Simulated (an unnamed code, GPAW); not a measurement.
# Optical response of a layer of In2SeS (model structure), part 2 of 2

Wanted: the polarisability per area and the absorbance of a In2SeS (model structure) sheet. The structure is a model built here, which may or may not match a known phase. The cell is first relaxed with the unnamed code.

GPAW 26.7.0; DFT, PBE, plane-wave PAW (GPAW data sets), scalar-relativistic, RPA, optical limit.

So far: The starting structure; Relaxation.

**3. Ground state**

First the ground state: is it a metal or has it a gap?

This step: DFT, PBE, plane-wave PAW (GPAW data sets), scalar-relativistic, ground state (GPAW 26.7.0).

The cell differs from the one that the last finished run ended in (c 34.141 → 21.307 Å).

The input, gs.py:

```python
from ase import Atoms
from ase.dft.bandgap import bandgap
from gpaw import GPAW, PW, FermiDirac

atoms = Atoms(['In', 'In', 'Se', 'S'],
              cell=[[4.003211067677, -0.000000000029, 0.000000000000],
                    [-2.001605533814, 3.466882481334, 0.000000000000],
                    [0.000000000000, 0.000000000000, 21.307304560000]],
              scaled_positions=[[0.000000000000, 0.000000000000, 0.570738207200],
                                [0.000000000000, 0.000000000000, 0.438103152800],
                                [0.333333333333, 0.666666666667, 0.376264429400],
                                [0.333333333333, 0.666666666667, 0.623735570600]],
              pbc=[True, True, False])
atoms.calc = GPAW(mode=PW(450), xc='PBE', kpts={'size': (7, 7, 1), 'gamma': True},
                  occupations=FermiDirac(0.05), maxiter=150, txt='gs.txt')
print('energy (eV)', atoms.get_potential_energy())
print('Fermi level (eV)', atoms.calc.get_fermi_level())
print('valence electrons', atoms.calc.get_number_of_electrons())
print('gap (eV)', bandgap(atoms.calc, output=None)[0])
print('direct gap (eV)', bandgap(atoms.calc, direct=True, output=None)[0])
atoms.calc.write('gs.gpw')
```

Launch:

```console
OMP_NUM_THREADS=1 python gs.py
```

Numbers of over 12 decimals in the logs are rounded to 6 here.

What it wrote:

```text
__  _  _
 | _ |_)|_||  |
 |__||  | ||/\| - 26.7.0

Versions:
  Python: 3.12.14
  ASE:    3.29.0
  Numpy:  2.5.5
  Scipy:  1.18.1
  Libxc:  7.0.0

Input parameters:
  mode=PW(ecut=450.000000),
  kpts=MonkhorstPack(size=(7, 7, 1), gamma=True),
  maxiter=150,
  occupations=Occupations(name='fermi-dirac', width=0.05, fixmagmom=False),
  xc=XC(name='PBE')

Diagonalizing LCAO Hamiltonian
Converting LCAO to pw mode

         S

       In

       InSe

Atoms  # Å, Bohr magnetons
|   | symbol |        x |        y |         z |    initial magnetic moments |
| 0 |     In | 0.000000 | 0.000000 | 12.160893 | ( 0.0000,  0.0000,  0.0000) |
| 1 |     In | 0.000000 | 0.000000 |  9.334797 | ( 0.0000,  0.0000,  0.0000) |
| 2 |     Se | 0.000000 | 2.311255 |  8.017181 | ( 0.0000,  0.0000,  0.0000) |
| 3 |      S | 0.000000 | 2.311255 | 13.290124 | ( 0.0000,  0.0000,  0.0000) |

Unit cell  # Å
| periodic |         x |         y |         z |   lengths |     angles |
|      yes |  4.003211 | -0.000000 |  0.000000 |  4.003211 |  90.000000 |
|      yes | -2.001606 |  3.466882 |  0.000000 |  4.003211 |  90.000000 |
|       no |  0.000000 |  0.000000 | 21.307305 | 21.307305 | 120.000000 |

Number of symmetries: 6
Symmetry operations  # r_c * U_cc + t_c -> r_c
|   | kind |            matrix            |
| 0 |  σ   |  1, 1, 0,  0,-1, 0,  0, 0, 1 |
| 1 |  E   |  1, 0, 0,  0, 1, 0,  0, 0, 1 |
| 2 |  C3  |  0, 1, 0, -1,-1, 0,  0, 0, 1 |
| 3 |  σ   |  0,-1, 0, -1, 0, 0,  0, 0, 1 |
| 4 |  σ   | -1, 0, 0,  1, 1, 0,  0, 0, 1 |
| 5 |  C3  | -1,-1, 0,  1, 0, 0,  0, 0, 1 |

BZ-sampling:
  Number of BZ points: 49
  Number of IBZ points: 8

  Monkhorst-Pack size: [7, 7, 1]
  Monkhorst-Pack shift: [0, 0, 0]

K-points  # in reciprocal-cell coordinates
|   |                                coordinates |     weight |
| 0 | (  0.00000000,   0.00000000,   0.00000000) | 0.02040816 |
| 1 | (  0.14285714,   0.00000000,   0.00000000) | 0.12244898 |
| 2 | (  0.28571429,  -0.14285714,   0.00000000) | 0.12244898 |
| 3 | (  0.28571429,   0.00000000,   0.00000000) | 0.12244898 |
| 4 | (  0.42857143,  -0.14285714,   0.00000000) | 0.24489796 |
| 5 | (  0.42857143,   0.00000000,   0.00000000) | 0.12244898 |
| 6 | (  0.42857143,   0.28571429,   0.00000000) | 0.12244898 |
| 7 | (  0.42857143,   0.42857143,   0.00000000) | 0.12244898 |

Plane wave coefficients: 6435
Cutoff: 450.000000 eV

Spin-components: 1 (collinear spins)
Bands:           26
Projectors:      22
Spin-degeneracy: 2
Datatype:        complex128

Parallelization:
  kpt:    1
  domain: 1
  band:   1

Density:
  Valence electrons: 38.0
  Components: 1
  Grid points: [ 20  20 105]
  Charge: 0.0  # |e|

Potential:
  Grid points: [ 20  20 105]

species:
  In:
    name:    Indium
    id:
    Z:       49.0
    valence: 13
    core:    36
    charge:  0.0  # [|e|]
    compensation charges:
      type: gauss
      rc: 0.36  # [Å]
      lmax: 2
    cutoffs:
      filter: 2.09  # [Å]
      core: 2.48  # [Å]
    projectors
    | kind |    occ | energy [eV] | rcut [Å] |
    |   5s |  2.000 |      -8.203 |    1.185 |
    |   5p |  1.000 |      -2.521 |    1.244 |
    |   4d | 10.000 |     -18.629 |    1.148 |
    |    s |        |      19.008 |    1.185 |
    |    p |        |      24.691 |    1.244 |
    |    d |        |       8.583 |    1.148 |

    Using partial waves for In as LCAO basis

  Se:
    name:    Selenium
    id:
    Z:       34.0
    valence: 6
    core:    28
    charge:  0.0  # [|e|]
    compensation charges:
      type: gauss
      rc: 0.27  # [Å]
      lmax: 2
    cutoffs:
      filter: 1.77  # [Å]
      core: 2.67  # [Å]
    projectors
    | kind |    occ | energy [eV] | rcut [Å] |
    |   4s |  2.000 |     -17.277 |    0.847 |
    |   4p |  4.000 |      -6.512 |    1.005 |
    |    s |        |       9.935 |    0.847 |
    |    p |        |      20.699 |    1.005 |
    |    d |        |       0.000 |    0.847 |

    Using partial waves for Se as LCAO basis

  S:
    name:    Sulfur
    id:
    Z:       16.0
    valence: 6
    core:    10
    charge:  0.0  # [|e|]
    compensation charges:
      type: gauss
      rc: 0.24  # [Å]
      lmax: 2
    cutoffs:
      filter: 1.77  # [Å]
      core: 1.66  # [Å]
    projectors
    | kind |    occ | energy [eV] | rcut [Å] |
    |   3s |  2.000 |     -17.254 |    0.974 |
    |   3p |  4.000 |      -7.008 |    0.979 |
    |    s |        |       9.957 |    0.974 |
    |    p |        |      20.203 |    0.979 |
    |    d |        |       0.000 |    0.900 |

    Using partial waves for S as LCAO basis

Reference energy: -396911.991348  # eV

eigensolver:
  PPCG
  Converge bands: occupied
  niter=2

density mixing:
  MSR1-Mixer
  Pratt-step length: 0.05
  Maximum mixing coefficient: 0.75
  Old densities: 10
  SVD Regularization: 0.005
  Good broyden scale: 1.0
  Trust region scale: 1.0
  Backstep threshold: 4.0
  History deletion threshold: 6.0
  Fourier metric: weight=20.0, sigma=0.015

occupation numbers:
  Fermi-Dirac:
    width: 0.0500  # eV

poisson solver:
  ecut: 3600.000000  # eV

xc functional:
  name: PBE with 2 nearest neighbor stencil

convergence criteria:
- Maximum [total energy] change in last 3 cyles: 0.0005 eV / valence electron
- Maximum integral of absolute [dens]ity change: 0.0001 electrons / valence electron
- Maximum integral of absolute [eigenst]ate change: 4e-08 eV^2 / valence electron
maximum number of iterations: 150

SCF iterations
|iter     |      energy | eigst |  dens |
|iter:   1||  -15.689979 | -0.39 |       |
|iter:   2||  -15.548238 | -1.92 | -1.18 |
|iter:   3||  -15.174973 | -1.76 | -1.23 |
|iter:   4||  -15.155034 | -2.52 | -1.63 |
|iter:   5||  -15.172274 | -2.98 | -2.08 |
|iter:   6||  -15.151130 | -3.30 | -2.13 |
|iter:   7||  -15.149542 | -3.89 | -2.54 |
|iter:   8||  -15.149578c| -5.19 | -3.19 |
|iter:   9||  -15.149582c| -6.30 | -3.74 |
|iter:  10||  -15.149583c| -7.02 | -4.27c|
|iter:  11||  -15.149583c| -7.83c| -4.89c|

Converged in 11 steps
Energy contributions relative to reference atoms: (reference = -396911.991348)

Energy contributions:
  Kinetic:          37.971386
  Coulomb:         -36.684426
  Zero:              0.420720
  External:          0.000000
  Xc:              -16.857263
  Entropy:          -0.000000
  Spinorbit:         0.000000
  ----------------------------
  Free energy:     -15.149583
  Extrapolated:    -15.149583

dipole moment: (-15.484401, -22.081427, -0.024702)  # |e|*Ang

Fermi level: -1.538
Eigenvalues  # (at kpt = [0.000, 0.000, 0.000])
| band index |      eig [eV] | occ [0-2] |
|          0 |       -16.252 |     2.000 |
|        ... |               |           |
|         11 |       -14.558 |     2.000 |
|         12 |        -7.544 |     2.000 |
|         13 |        -5.259 |     2.000 |
|         14 |        -3.362 |     2.000 |
|         15 |        -3.362 |     2.000 |
|         16 |        -2.648 |     2.000 |
|         17 |        -2.648 |     2.000 |
|         18 |        -2.424 |     2.000 |
|         19 |        -0.844 |     0.000 |
|         20 |         0.531 |     0.000 |
|         21 |         2.794 |     0.000 |
|         22 |         2.794 |     0.000 |
|         23 |         3.298 |     0.000 |
|         24 |         3.462 |     0.000 |
|         25 |         4.004 |     0.000 |

Gap: 1.498 eV
Transition (v -> c):
  (s=0, k=1, n=18, [0.14, 0.00, 0.00]) -> (s=0, k=0, n=19, [0.00, 0.00, 0.00])
Direct/indirect transitions are different
Direct gap: 1.579 eV
Transition at: (s=0, k=0, n=18, [0.00, 0.00, 0.00])
vacuum-level: 3.790  # V

--- standard output ---
energy (eV) -15.149583
Fermi level (eV) -1.538239
valence electrons 38.0
gap (eV) 1.498052
direct gap (eV) 1.579434
```

Numbers from this step:

```
energy                 : -15.15 eV
Fermi energy           : -1.538 eV
gap on the k-mesh      : 1.498 eV
direct gap on the mesh : 1.579 eV
electrons              : 38
```

There is a gap, 1.50 eV on this mesh (points off the mesh can give less), so no carriers' term is needed.

**4. Bands for the response**

The response needs many more empty bands than the density does.

This step: DFT, PBE, plane-wave PAW (GPAW data sets), scalar-relativistic, bands at fixed density (GPAW 26.7.0).

The input, nscf.py:

```python
from ase.dft.bandgap import bandgap
from gpaw import GPAW, FermiDirac

calc = GPAW('gs.gpw').fixed_density(kpts={'size': (18, 18, 1), 'gamma': True}, nbands=73, convergence={'bands': 67},
                                    occupations=FermiDirac(0.001), txt='nscf.txt')
print('gap (eV)', bandgap(calc, output=None)[0])
print('direct gap (eV)', bandgap(calc, direct=True, output=None)[0])
print('top band over the Fermi level (eV)', min(calc.get_eigenvalues(kpt=k)[66] for k in range(len(calc.get_ibz_k_points()))) - calc.get_fermi_level())
calc.write('full.gpw', mode='all')
```

Launch:

```console
OMP_NUM_THREADS=1 python nscf.py
```

What it wrote:

```text
Diagonalizing LCAO Hamiltonian
Converting LCAO to pw mode
convergence criteria:
- Maximum integral of absolute [eigenst]ate change: 4e-08 eV^2 / valence electron
maximum number of iterations: 150

SCF iterations
|iter     |      energy | eigst |  dens |
|iter:   1||             | +3.45 |       |
|iter:   2||             | +2.09 |       |
|iter:   3||             | +1.19 |       |
|iter:   4||             | +0.34 |       |
|iter:   5||             | -0.28 |       |
|iter:   6||             | -0.74 |       |
|iter:   7||             | -1.22 |       |
|iter:   8||             | -1.61 |       |
|iter:   9||             | -2.02 |       |
|iter:  10||             | -2.39 |       |
|iter:  11||             | -2.82 |       |
|iter:  12||             | -3.23 |       |
|iter:  13||             | -3.71 |       |
|iter:  14||             | -4.18 |       |
|iter:  15||             | -4.69 |       |
|iter:  16||             | -5.17 |       |
|iter:  17||             | -5.65 |       |
|iter:  18||             | -6.12 |       |
|iter:  19||             | -6.57 |       |
|iter:  20||             | -6.97 |       |
|iter:  21||             | -7.29 |       |
|iter:  22||             | -7.59c|       |
SCF steps: 22
  __  _  _
 | _ |_)|_||  |
 |__||  | ||/\| - 26.7.0

Versions:
  Python: 3.12.14
  ASE:    3.29.0
  Numpy:  2.5.5
  Scipy:  1.18.1
  Libxc:  7.0.0

Input parameters:
  mode=PW(ecut=450.000000),
  convergence={'bands': 67},
  gpts=array([ 20,  20, 105]),
  kpts=MonkhorstPack(size=(18, 18, 1), gamma=True),
  maxiter=150,
  nbands=73,
  occupations=Occupations(name='fermi-dirac', width=0.001, fixmagmom=False),
  parallel={},
  xc=XC(name='PBE')

--- standard output ---
gap (eV) 1.495863
direct gap (eV) 1.579434
top band over the Fermi level (eV) 17.709517
```

This step gave:

```
gap on the k-mesh : 1.496 eV
```

**5. Dielectric function, RPA**

Local fields let the induced charge screen the field inside the cell, which as a rule lowers ε, most along directions where the density is uneven.

This step: DFT, PBE, plane-wave PAW (GPAW data sets), scalar-relativistic, RPA, optical limit (GPAW 26.7.0).

The input, df.py:

```python
from gpaw.response.df import DielectricFunction

df = DielectricFunction('full.gpw', frequencies={'type': 'nonlinear', 'domega0': 0.03, 'omega2': 8},
                        ecut=80,
                        eta=0.1,
                        nbands=67,
                        truncation='2D',
                        txt='df.txt')
for direction in ['x', 'z']:
    df.get_polarizability(xc='RPA', direction=direction, filename=f'df_{direction}.csv')
```

Launch:

```console
OMP_NUM_THREADS=1 python df.py
```

What it wrote:

```text
Using integrator: PointIntegrator
NonLinearFrequencyDescriptor(from 0.000 to 33.871 eV, 411 points)
Nonperiodic BCs:  [False False  True]
Using integrator: PointIntegrator
NonLinearFrequencyDescriptor(from 0.000 to 33.871 eV, 411 points)
Nonperiodic BCs:  [False False  True]

Calculating chi0 body with:
    Ground state adapter containing:
    Number of spins: 1
    Number of kpoints: 324
    Number of irreducible kpoints: 37
    Number of completely occupied states: 19
    Number of partially occupied states: 19

    Linear response parametrization:
    q_c: [0.0, 0.0, 0.0]
    Number of frequency points: 411
    Planewave cutoff: 80.0
    Number of bands: 67
    Number of planewaves: 457
    Broadening (eta): 0.1

Integrating chi0 body.

Symmetries of q_c:
    Direct symmetries (Uq -> q): 6
    Indirect symmetries (TUq -> q): 6
In total 12 allowed symmetries.

37 groups of equivalent kpoints. 88.580247% reduction.

Integral kind: spectral function

Calculating chi0 optical extensions with:
    Ground state adapter containing:
    Number of spins: 1
    Number of kpoints: 324
    Number of irreducible kpoints: 37
    Number of completely occupied states: 19
    Number of partially occupied states: 19

    Linear response parametrization:
    Number of frequency points: 411
    Planewave cutoff: 80.0
    Number of bands: 67
    Number of planewaves: 457
    Broadening (eta): 0.1
Integrating chi0 head and wings.

Symmetries of q_c:
    Direct symmetries (Uq -> q): 6
    Indirect symmetries (TUq -> q): 6
In total 12 allowed symmetries.

37 groups of equivalent kpoints. 88.580247% reduction.

Integral kind: spectral function wings
```

This step gave:

- static polarisability along x: 3.810 Å
- strongest absorbance peak: 4.616 eV
- peak absorbance: 18.18 %

The absorbance of the free sheet, E ∥ x has structure finer than the step of the table below, so its rows give means over 0.5 eV, whole bins alone (the curve runs from 0 to 17.6 eV). Peaks (eV: height): 4.61: 18.2, 6.82: 15.7.

Values under the direct gap are tails of Lorentzian lines. Absorbance of the free sheet, E ∥ x against photon energy; means over each step:

photon energy (eV), absorbance of the free sheet, E ∥ x (%) and a bar:
```
      0.5        0.0 
      1.0        0.0 
      1.5        0.2 
      2.0        1.0 ##
      2.5        1.8 ###
      3.0        4.7 ########
      3.5        9.5 ################
      4.0       14.0 ########################
      4.5       17.7 ##############################
      5.0       14.2 ########################
      5.5       12.3 #####################
      6.0       13.3 ######################
      6.5       14.2 ########################
      7.0       12.8 ######################
      7.5       10.1 #################
      8.0        8.9 ###############
      8.5        7.0 ############
      9.0        6.4 ###########
      9.5        6.7 ###########
     10.0        7.1 ############
     10.5        5.5 #########
     11.0        5.1 #########
     11.5        4.3 #######
     12.0        3.4 ######
     12.5        3.0 #####
     13.0        2.8 #####
     13.5        2.8 #####
     14.0        2.5 ####
     14.5        2.7 #####
     15.0        2.9 #####
     15.5        3.1 #####
     16.0        3.1 #####
     16.5        3.3 ######
     17.0        2.9 #####
```

Values under the direct gap are tails of Lorentzian lines. The Im polarisability per area by photon energy; read off at these points:

| photon energy (eV) | E ∥ x (Å) | E ∥ z (Å) |
| --- | --- | --- |
| 0.00 | 0 | 0 |
| 0.50 | 0.0233 | 5.6e-4 |
| 1.00 | 0.0559 | 0.00132 |
| 1.50 | 0.143 | 0.00475 |
| 2.00 | 0.906 | 0.0176 |
| 2.50 | 1.12 | 0.0167 |
| 3.00 | 2.60 | 0.0217 |
| 3.50 | 4.71 | 0.0285 |
| 4.00 | 6.69 | 0.0315 |
| 4.38 | 7.89 | 0.0711 |
| 4.50 | 7.68 | 0.0986 |
| 5.00 | 5.12 | 0.0710 |
| 5.50 | 4.23 | 0.0556 |
| 6.00 | 4.04 | 0.140 |
| 6.18 | 4.50 | 0.187 |
| 6.50 | 3.86 | 0.120 |
| 7.00 | 3.29 | 0.0772 |
| 7.50 | 2.33 | 0.0846 |
| 8.00 | 1.87 | 0.164 |
| 8.50 | 1.30 | 0.193 |
| 9.00 | 1.17 | 0.300 |
| 9.50 | 1.14 | 0.376 |
| 10.00 | 1.27 | 0.265 |
| 10.50 | 0.818 | 0.343 |
| 11.00 | 0.760 | 0.679 |
| 11.50 | 0.637 | 0.682 |
| 12.00 | 0.454 | 0.842 |
| 12.50 | 0.390 | 0.860 |
| 13.00 | 0.340 | 1.29 |
| 13.34 | 0.357 | 1.39 |
| 13.50 | 0.321 | 1.30 |
| 14.00 | 0.282 | 1.16 |
| 14.50 | 0.291 | 0.835 |
| 15.00 | 0.310 | 0.689 |
| 15.50 | 0.325 | 0.582 |
| 16.00 | 0.314 | 0.465 |
| 16.50 | 0.331 | 0.524 |
| 17.00 | 0.270 | 0.484 |
| 17.50 | 0.259 | 0.325 |

Table of Re polarisability per area by photon energy:

| photon energy (eV) | E ∥ x (Å) | E ∥ z (Å) |
| --- | --- | --- |
| 0.0 | 3.81 | 0.540 |
| 0.5 | 3.87 | 0.542 |
| 1.0 | 4.06 | 0.546 |
| 1.5 | 4.49 | 0.557 |
| 2.0 | 4.94 | 0.560 |
| 2.5 | 5.34 | 0.565 |
| 3.0 | 6.03 | 0.572 |
| 3.5 | 6.47 | 0.586 |
| 4.0 | 3.99 | 0.607 |
| 4.5 | 1.39 | 0.638 |
| 5.0 | -1.34 | 0.595 |
| 5.5 | -0.457 | 0.629 |
| 6.0 | 0.0631 | 0.681 |
| 6.5 | -0.751 | 0.587 |
| 7.0 | -2.43 | 0.642 |
| 7.5 | -1.84 | 0.714 |
| 8.0 | -1.61 | 0.751 |
| 8.5 | -1.71 | 0.804 |
| 9.0 | -1.21 | 0.829 |
| 9.5 | -1.11 | 0.727 |
| 10.0 | -1.23 | 0.785 |
| 10.5 | -1.13 | 0.993 |
| 11.0 | -1.15 | 1.00 |
| 11.5 | -1.08 | 0.855 |
| 12.0 | -0.943 | 0.697 |
| 12.5 | -0.830 | 0.892 |
| 13.0 | -0.696 | 0.688 |
| 13.5 | -0.644 | 0.203 |
| 14.0 | -0.576 | -0.0877 |
| 14.5 | -0.466 | -0.188 |
| 15.0 | -0.442 | -0.0964 |
| 15.5 | -0.411 | -0.132 |
| 16.0 | -0.399 | 0.0214 |
| 16.5 | -0.393 | 0.0226 |
| 17.0 | -0.391 | 0.00203 |
| 17.5 | -0.321 | 0.119 |

**6. Results**

```yaml
static_polarisability_along_x: 3.81 Å
strongest_absorbance_peak: 4.62 eV
peak_absorbance: 18.2 %
```

In words: At this level (PBE, RPA) the In2SeS sheet has a static in-plane polarisability of 3.81 Å and absorbs 1.2 % of green light at normal incidence. In the base run the highest peak of the absorbance is 18.2 % of normally incident light, at 4.62 eV (E ∥ x, up to 18 eV). On the mesh the gap is 1.50 eV and the least direct gap 1.58 eV, so on this mesh the band edges lie at different points. Excitons and phonon-assisted transitions are missing; PBE gaps are as a rule too small, which pulls the onset down and the polarisability up. Spin-orbit coupling is left out although heavy atoms are present. The sum runs over mesh points, so small or evenly spaced maxima can still be ripples of the mesh. The curves end at 18 eV, about where the summed bands run out. GPAW gives the polarisability directly, with the Coulomb interaction cut off across the sheet.

[Machine, clock and banner lines and Python warnings are left out of the logs.]

[Logs are printed without paths, hosts, clocks, repeated set-up lines and the standing remarks that a program may print on its own settings, such as how far it seeks lower states.]

[Hosts, paths, dates, database ids (printed as entryN), source tags and the programs' standing remarks are cut or masked in the printed files.]
